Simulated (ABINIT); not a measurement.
# LiTaO3 (R3c): bands and cutoff in G0W0 with ABINIT

What does each rung of G0W0 on LiTaO3 (R3c) cost, and what does it buy?

Main program and level: ABINIT 10.8.3; PBE and many-body steps on it, plane waves.

Report form: the programs' logs are mostly left out.

## (1) Starting point

The structure is trigonal, space group R3c (No. 161). Conventional cell: a = 5.154 Å, b = 5.154 Å, c = 13.783 Å, α = 90.00°, β = 90.00°, γ = 120.00°. Nearest to Li lie 6 O at 2.04 to 2.31 Å. Nearest to Ta lie 6 O at 1.91 to 2.07 Å. O has 2 Ta at 1.91 to 2.07 Å and 2 Li at 2.04 to 2.31 Å nearest. Farther neighbours and most contacts between anions are not listed.

Coordinates:

```cif
data_structure
_symmetry_space_group_name_H-M 'P 1'
_symmetry_Int_Tables_number 1
_cell_length_a 5.4738
_cell_length_b 5.4738
_cell_length_c 5.4738
_cell_angle_alpha 56.171
_cell_angle_beta 56.171
_cell_angle_gamma 56.171
_cell_volume 105.69
loop_
_atom_site_label
_atom_site_type_symbol
_atom_site_fract_x
_atom_site_fract_y
_atom_site_fract_z
_atom_site_occupancy
Li1 Li 0.28080 0.28080 0.28080 1
Li2 Li 0.78080 0.78080 0.78080 1
Ta3 Ta 0.00090 0.00090 0.00090 1
Ta4 Ta 0.50090 0.50090 0.50090 1
O5 O 0.11927 0.36370 0.72643 1
O6 O 0.72643 0.11927 0.36370 1
O7 O 0.36370 0.72643 0.11927 1
O8 O 0.22643 0.86370 0.61927 1
O9 O 0.86370 0.61927 0.22643 1
O10 O 0.61927 0.22643 0.86370 1
```

The cell and positions come from the Crystallography Open Database and are kept as given unless a step says otherwise. Spin-orbit coupling is left out unless a step names it.

## (2) Empty states on the mesh, 2×2×2 mesh, 569 bands

This step: ABINIT 10.8.3; DFT, PBE, plane waves, norm-conserving pseudopotentials.

The sums over transitions need many empty states on a uniform mesh; this step solves for them.

run.abi

```
acell 3*1.0 Angstrom
rprim 
  2.576999999999 1.487831643701 4.594333333300
  -2.576999999999 1.487831643701 4.594333333300
  -0.000000000000 -2.975663287402 4.594333333300
ntypat 3
znucl 3 73 8
natom 10
typat 1 1 2 2 3 3 3 3 3 3
xred 
  0.280800000000 0.280800000000 0.280800000000
  0.780800000000 0.780800000000 0.780800000000
  0.000900000000 0.000900000000 0.000900000000
  0.500900000000 0.500900000000 0.500900000000
  0.119270000000 0.363700000000 0.726430000000
  0.726430000000 0.119270000000 0.363700000000
  0.363700000000 0.726430000000 0.119270000000
  0.226430000000 0.863700000000 0.619270000000
  0.863700000000 0.619270000000 0.226430000000
  0.619270000000 0.226430000000 0.863700000000
pp_dirpath "pseudos"
pseudos "Li.upf, Ta.upf, O.upf"
ecut 36
ngkpt 2 2 2
nshiftk 1
shiftk 0 0 0
kptopt 1
chksymbreak 0
iscf -2
irdden 1
istwfk *1
nband 569
nbdbuf 50
tolwfr 1e-09
nstep 60
prtvol 0
indata_prefix "in"
outdata_prefix "out"
tmpdata_prefix "tmp"
```

Command:

```bash
OMP_NUM_THREADS=2 mpirun -n 4 abinit run.abi > log
```

The job ended after 3.6 min (4 MPI ranks of Arm Neoverse V2, shared host; peak memory 0.68 GiB).

Numbers from this step:

```
gap                                                           : 3.950 eV
k of the valence top                                          : 0, 0, 0
k of the conduction bottom                                    : 0, 0, 0
least direct gap                                              : 3.950 eV
k points computed                                             : 4
lowest point of the top converged band, above the valence top : 149.2150 eV
```

On this mesh the gap is 3.950 eV.

The density comes from a self-consistent run that is not shown.

## (3) Screening, 2×2×2 mesh, 130 bands, screening to 68.6 eV

The RPA dielectric matrix is built and inverted for each q.

This step: RPA screening on PBE, plane waves, norm-conserving pseudopotentials.

run.abi: that of step 2 with these lines changed.

```diff
@@ -28,10 +28,11 @@
 chksymbreak 0
-iscf -2
-irdden 1
 istwfk *1
-nband 569
-nbdbuf 50
-tolwfr 1e-09
-nstep 60
-prtvol 0
+occopt 1
+irdwfk 1
+optdriver 3
+nband 130
+ecuteps 2.52
+inclvkb 2
+awtr 1
+symchi 1
 indata_prefix "in"
```

Command:

```bash
OMP_NUM_THREADS=1 mpirun -n 8 abinit run.abi > log
```

Run time: 20 s. Hardware: 8 MPI ranks; peak memory 2.9 GiB; 2.7 min of CPU time.

Numbers from this step:

```
ε∞ with local fields, on this mesh, along the program's q direction : 5.103
the same without local fields                                       : 5.464
plasma frequency                                                    : 29.78 eV
plane waves in the screening matrix                                 : 139
```

Local fields lower ε∞ by 7 %. On a Γ-centred mesh this coarse the value itself is usually too large, while a short band sum pulls it down.

## (4) 130 bands, 68.6 eV

The self-energy is evaluated for the states that the input lists, and the levels follow from it, in one-shot runs by the linearised quasiparticle equation.

This step: G0W0 on PBE, plane waves, norm-conserving pseudopotentials.

run.abi: that of step 3 with these lines changed.

```diff
@@ -31,8 +31,21 @@
 irdwfk 1
-optdriver 3
+optdriver 4
 nband 130
+gwcalctyp 0
+ecutsigx 36
+symsigma 1
+nkptgw 4
+kptgw 
+  0.0000000000 0.0000000000 0.0000000000
+  0.5000000000 0.0000000000 0.0000000000
+  0.5000000000 0.5000000000 0.0000000000
+  0.5000000000 0.5000000000 0.5000000000
+bdgw 
+  33 36
+  33 36
+  33 36
+  31 36
 ecuteps 2.52
-inclvkb 2
-awtr 1
-symchi 1
+irdscr 1
+ppmodel 1
 indata_prefix "in"
```

Wall time 5.4 s (8 MPI ranks); peak memory 1.7 GiB; 42 s of CPU time.

This step gave:

```
G0W0 gap on the mesh                         : 5.694 eV
starting gap on the mesh                     : 3.950 eV
k of the valence top                         : 0, 0, 0
k of the conduction bottom                   : 0, 0, 0
Z at the valence top                         : 0.791
Z at the conduction bottom                   : 0.837
least direct G0W0 gap on the computed points : 5.694 eV
```

The gap on the mesh goes from 3.95 eV to 5.69 eV, a correction of +1.74 eV.

## (5) Screening, 2×2×2 mesh, 180 bands, screening to 90.6 eV

This step: RPA screening on PBE, plane waves, norm-conserving pseudopotentials.

run.abi: that of step 4 with these lines changed.

```diff
@@ -31,21 +31,8 @@
 irdwfk 1
-optdriver 4
-nband 130
-gwcalctyp 0
-ecutsigx 36
-symsigma 1
-nkptgw 4
-kptgw 
-  0.0000000000 0.0000000000 0.0000000000
-  0.5000000000 0.0000000000 0.0000000000
-  0.5000000000 0.5000000000 0.0000000000
-  0.5000000000 0.5000000000 0.5000000000
-bdgw 
-  33 36
-  33 36
-  33 36
-  31 36
-ecuteps 2.52
-irdscr 1
-ppmodel 1
+optdriver 3
+nband 180
+ecuteps 3.33
+inclvkb 2
+awtr 1
+symchi 1
 indata_prefix "in"
```

Wall time 33 s (8 MPI ranks); peak memory 3.4 GiB.

This step gave:

- ε∞ with local fields, on this mesh, along the program's q direction: 5.091
- the same without local fields: 5.478
- plasma frequency: 29.78 eV
- plane waves in the screening matrix: 199

## (6) 180 bands, 90.6 eV

This step: G0W0 on PBE, plane waves, norm-conserving pseudopotentials.

run.abi: that of step 5 with these lines changed.

```diff
@@ -31,8 +31,21 @@
 irdwfk 1
-optdriver 3
+optdriver 4
 nband 180
+gwcalctyp 0
+ecutsigx 36
+symsigma 1
+nkptgw 4
+kptgw 
+  0.0000000000 0.0000000000 0.0000000000
+  0.5000000000 0.0000000000 0.0000000000
+  0.5000000000 0.5000000000 0.0000000000
+  0.5000000000 0.5000000000 0.5000000000
+bdgw 
+  33 36
+  33 36
+  33 36
+  31 36
 ecuteps 3.33
-inclvkb 2
-awtr 1
-symchi 1
+irdscr 1
+ppmodel 1
 indata_prefix "in"
```

Wall time 7.8 s (8 MPI ranks); peak memory 1.8 GiB.

Numbers from this step:

```
G0W0 gap on the mesh                         : 5.568 eV
starting gap on the mesh                     : 3.950 eV
k of the valence top                         : 0, 0, 0
k of the conduction bottom                   : 0, 0, 0
Z at the valence top                         : 0.79
Z at the conduction bottom                   : 0.838
least direct G0W0 gap on the computed points : 5.568 eV
```

Against G0W0 in ABINIT (2×2×2 mesh, 130 bands, screening to 68.6 eV, Godby-Needs plasmon pole), the gap moves by −0.126 eV.

## (7) Screening, 2×2×2 mesh, 259 bands, screening to 120.8 eV

This step: RPA screening on PBE, plane waves, norm-conserving pseudopotentials.

run.abi: that of step 6 with these lines changed.

```diff
@@ -31,21 +31,8 @@
 irdwfk 1
-optdriver 4
-nband 180
-gwcalctyp 0
-ecutsigx 36
-symsigma 1
-nkptgw 4
-kptgw 
-  0.0000000000 0.0000000000 0.0000000000
-  0.5000000000 0.0000000000 0.0000000000
-  0.5000000000 0.5000000000 0.0000000000
-  0.5000000000 0.5000000000 0.5000000000
-bdgw 
-  33 36
-  33 36
-  33 36
-  31 36
-ecuteps 3.33
-irdscr 1
-ppmodel 1
+optdriver 3
+nband 259
+ecuteps 4.44
+inclvkb 2
+awtr 1
+symchi 1
 indata_prefix "in"
```

Run time: 49 s. Hardware: 8 MPI ranks; peak memory 3.8 GiB; 6.6 min of CPU time.

This step gave:

```yaml
eps_infinity_with_local_fields_on_this_mesh_along_the_program_s_q_direction: 5.051
the_same_without_local_fields: 5.486
plasma_frequency: 29.78 eV
plane_waves_in_the_screening_matrix: 321
```

## (8) 259 bands, 120.8 eV

This step: G0W0 on PBE, plane waves, norm-conserving pseudopotentials.

run.abi: that of step 7 with these lines changed.

```diff
@@ -31,8 +31,21 @@
 irdwfk 1
-optdriver 3
+optdriver 4
 nband 259
+gwcalctyp 0
+ecutsigx 36
+symsigma 1
+nkptgw 4
+kptgw 
+  0.0000000000 0.0000000000 0.0000000000
+  0.5000000000 0.0000000000 0.0000000000
+  0.5000000000 0.5000000000 0.0000000000
+  0.5000000000 0.5000000000 0.5000000000
+bdgw 
+  33 36
+  33 36
+  33 36
+  31 36
 ecuteps 4.44
-inclvkb 2
-awtr 1
-symchi 1
+irdscr 1
+ppmodel 1
 indata_prefix "in"
```

Run time: 16 s. Hardware: 8 MPI ranks; peak memory 2.2 GiB; 2.2 min of CPU time.

This step gave:

```
G0W0 gap on the mesh                         : 5.505 eV
starting gap on the mesh                     : 3.950 eV
k of the valence top                         : 0, 0, 0
k of the conduction bottom                   : 0, 0, 0
least direct G0W0 gap on the computed points : 5.505 eV
```

Against G0W0 in ABINIT (2×2×2 mesh, 180 bands, screening to 90.6 eV, Godby-Needs plasmon pole), the gap moves by −0.063 eV.

## (9) Screening, 2×2×2 mesh, 368 bands, screening to 157 eV

This step: RPA screening on PBE, plane waves, norm-conserving pseudopotentials.

run.abi: that of step 8 with these lines changed.

```diff
@@ -31,21 +31,8 @@
 irdwfk 1
-optdriver 4
-nband 259
-gwcalctyp 0
-ecutsigx 36
-symsigma 1
-nkptgw 4
-kptgw 
-  0.0000000000 0.0000000000 0.0000000000
-  0.5000000000 0.0000000000 0.0000000000
-  0.5000000000 0.5000000000 0.0000000000
-  0.5000000000 0.5000000000 0.5000000000
-bdgw 
-  33 36
-  33 36
-  33 36
-  31 36
-ecuteps 4.44
-irdscr 1
-ppmodel 1
+optdriver 3
+nband 368
+ecuteps 5.77
+inclvkb 2
+awtr 1
+symchi 1
 indata_prefix "in"
```

Run time: 78 s. Hardware: 8 MPI ranks; peak memory 4.3 GiB.

This step gave:

| Quantity | Value |
| --- | --- |
| ε∞ with local fields, on this mesh, along the program's q direction | 5.041 |
| the same without local fields | 5.489 |
| plasma frequency | 29.78 eV |
| plane waves in the screening matrix | 477 |

## (10) 368 bands, 157 eV

This step: G0W0 on PBE, plane waves, norm-conserving pseudopotentials.

run.abi: that of step 9 with these lines changed.

```diff
@@ -31,8 +31,21 @@
 irdwfk 1
-optdriver 3
+optdriver 4
 nband 368
+gwcalctyp 0
+ecutsigx 36
+symsigma 1
+nkptgw 4
+kptgw 
+  0.0000000000 0.0000000000 0.0000000000
+  0.5000000000 0.0000000000 0.0000000000
+  0.5000000000 0.5000000000 0.0000000000
+  0.5000000000 0.5000000000 0.5000000000
+bdgw 
+  33 36
+  33 36
+  33 36
+  31 36
 ecuteps 5.77
-inclvkb 2
-awtr 1
-symchi 1
+irdscr 1
+ppmodel 1
 indata_prefix "in"
```

Elapsed: 41 s, on 8 MPI ranks; peak memory 2.9 GiB; 5.4 min of CPU time.

This step gave:

- G0W0 gap on the mesh: 5.474 eV
- starting gap on the mesh: 3.950 eV
- k of the valence top: 0, 0, 0
- k of the conduction bottom: 0, 0, 0
- least direct G0W0 gap on the computed points: 5.474 eV

Against G0W0 in ABINIT (2×2×2 mesh, 259 bands, screening to 120.8 eV, Godby-Needs plasmon pole), the gap moves by −0.031 eV.

## (11) Screening, 2×2×2 mesh, 519 bands, screening to 201.4 eV

This step: RPA screening on PBE, plane waves, norm-conserving pseudopotentials.

run.abi: that of step 10 with these lines changed.

```diff
@@ -31,21 +31,8 @@
 irdwfk 1
-optdriver 4
-nband 368
-gwcalctyp 0
-ecutsigx 36
-symsigma 1
-nkptgw 4
-kptgw 
-  0.0000000000 0.0000000000 0.0000000000
-  0.5000000000 0.0000000000 0.0000000000
-  0.5000000000 0.5000000000 0.0000000000
-  0.5000000000 0.5000000000 0.5000000000
-bdgw 
-  33 36
-  33 36
-  33 36
-  31 36
-ecuteps 5.77
-irdscr 1
-ppmodel 1
+optdriver 3
+nband 519
+ecuteps 7.4
+inclvkb 2
+awtr 1
+symchi 1
 indata_prefix "in"
```

Run time: 2.8 min. Hardware: 8 MPI ranks; peak memory 7.1 GiB.

This step gave:

```
ε∞ with local fields, on this mesh, along the program's q direction : 5.033
the same without local fields                                       : 5.490
plasma frequency                                                    : 29.78 eV
plane waves in the screening matrix                                 : 683
```

## (12) 519 bands, 201.4 eV

This step: G0W0 on PBE, plane waves, norm-conserving pseudopotentials.

run.abi: that of step 11 with these lines changed.

```diff
@@ -31,8 +31,21 @@
 irdwfk 1
-optdriver 3
+optdriver 4
 nband 519
+gwcalctyp 0
+ecutsigx 36
+symsigma 1
+nkptgw 4
+kptgw 
+  0.0000000000 0.0000000000 0.0000000000
+  0.5000000000 0.0000000000 0.0000000000
+  0.5000000000 0.5000000000 0.0000000000
+  0.5000000000 0.5000000000 0.5000000000
+bdgw 
+  33 36
+  33 36
+  33 36
+  31 36
 ecuteps 7.4
-inclvkb 2
-awtr 1
-symchi 1
+irdscr 1
+ppmodel 1
 indata_prefix "in"
```

The job ended after 1.8 min (8 MPI ranks; peak memory 5.7 GiB).

This step gave:

* G0W0 gap on the mesh: 5.471 eV
* starting gap on the mesh: 3.950 eV
* k of the valence top: 0, 0, 0
* k of the conduction bottom: 0, 0, 0
* least direct G0W0 gap on the computed points: 5.471 eV

Against G0W0 in ABINIT (2×2×2 mesh, 368 bands, screening to 157 eV, Godby-Needs plasmon pole), the gap moves by −0.003 eV.

## (13) The runs together

Times are wall times on 8 MPI ranks of Arm Neoverse V2, shared host, good to a factor of about two. A run's time includes the screening step that it read.

| run | mesh | bands | screening cutoff (eV) | DFT gap (eV) | gap on the mesh (eV) | direct (eV) | ε∞ used | time |
| --- | --- | --- | --- | --- | --- | --- | --- | --- |
| 130 bands, 68.6 eV | 2×2×2 | 130 | 68.6 | 3.950 | 5.694 | 5.694 | 5.10 | 26 s |
| 180 bands, 90.6 eV | 2×2×2 | 180 | 90.6 | 3.950 | 5.568 | 5.568 | 5.09 | 40 s |
| 259 bands, 120.8 eV | 2×2×2 | 259 | 120.8 | 3.950 | 5.505 | 5.505 | 5.05 | 66 s |
| 368 bands, 157 eV | 2×2×2 | 368 | 157 | 3.950 | 5.474 | 5.474 | 5.04 | 2 min |
| 519 bands, 201.4 eV | 2×2×2 | 519 | 201.4 | 3.950 | 5.471 | 5.471 | 5.03 | 4.6 min |

## (14) Summary of results

| Property | Result |
| --- | --- |
| 130 bands, 68.6 eV | 5.694 eV |
| 180 bands, 90.6 eV | 5.568 eV |
| 259 bands, 120.8 eV | 5.505 eV |
| 368 bands, 157 eV | 5.474 eV |
| 519 bands, 201.4 eV | 5.471 eV |
| known limits | not at the basis limit; no spin-orbit coupling; coarse k mesh |

In words: From the first rung to the last the gap moves by −0.22 eV for 11 times the time. The 2×2×2 mesh is coarse for this cell, which bears on the long-range parts of exchange and screening. The many-body steps are scalar-relativistic: spin-orbit coupling is not in them.

[Paths, hosts, dates, memory and timing lines, banners, echoed tables and standing remarks are left out of the program output.]

[Logs are printed without paths, hosts, clocks, repeated set-up lines and the standing remarks that a program may print on its own settings, such as how far it seeks lower states.]

[Runs of the session that timed out or met a known fault of the program may be left out.]

[Hosts, paths, dates, database ids (printed as entryN), source tags and the programs' standing remarks are cut or masked in the printed files.]

[G0W0 gaps are taken among the corrected bands and points alone; a level outside them can change the order at an edge.]

[Where the unnamed code stands beside ABINIT at settings called matched, ABINIT's density can come from a denser mesh and the files from another edition; pairs whose starting gaps differed by over 0.03 eV were left out, so agreement reads better than it is.]
